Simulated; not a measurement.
Records of electronic-structure calculations.

```xyz
5
Lattice="4.499 0.000 0.000 -2.249 3.896 0.000 0.000 0.000 7.116" Properties=species:S:1:pos:R:3 pbc="T T T" subject="Quasi-harmonic thermodynamics of Mg3Sb2 (P-3m1)" method="DFT LDA, scalar-relativistic, plane waves, PAW; PAW set soft_1" program="unnamed code" settings_of_one_run="cutoff 487.2 eV, 6×6×3 k-mesh, Gaussian occupations, smearing width 0.01 eV, search for lower states off, highest temperature 800 K, menu sort converge, 2×2×1 q-mesh, PAW set soft 1" cost="4 runs, 16 min in all on 8 threads of Arm Neoverse V1, shared host (the runs of this entry)" notes="The database entry behind the starting cell differs from later determinations by our own check (about 0.5 % long). The program’s warnings: thermal expansion settings. Between 298.15 and 750 K the bulk modulus falls by 23 % and the Grüneisen parameter grows; in this range the quasi-harmonic approximation, which lacks anharmonicity at fixed volume, tends to overshoot. The program warned that the phonons of some cells were interpolated without the dipole term." settings_of_these_figures="LDA, 487.2 eV, k 6×6×3, q 2×2×1" volume_expansion_coefficient_at_298_k="62.20 1e-6/K" c_p_at_298_k="24.44 J/mol-atom/K" entropy_at_298_k="37.93 J/mol-atom/K" isothermal_bulk_modulus_at_298_k="41.88 GPa" grueneisen_parameter_at_298_k="1.682" volume_at_298_k="25.42 Å³/atom" principal_linear_expansion_coefficients_at_298_k="19.71, 19.71, 22.78 1e-6/K"
Mg    0.000    2.597    4.500
Mg    2.249    1.299    2.616
Mg    0.000    0.000    0.000
Sb    0.000    2.597    1.600
Sb    2.249    1.299    5.516
```

[Logs are printed without paths, hosts, clocks, repeated set-up lines and the standing remarks that a program may print on its own settings, such as how far it seeks lower states.]

[Hosts, paths, dates, database ids (printed as entryN), source tags and the programs' standing remarks are cut or masked in the printed files.]

[A step with changed settings may run another functional than the one named; its input shows which.]
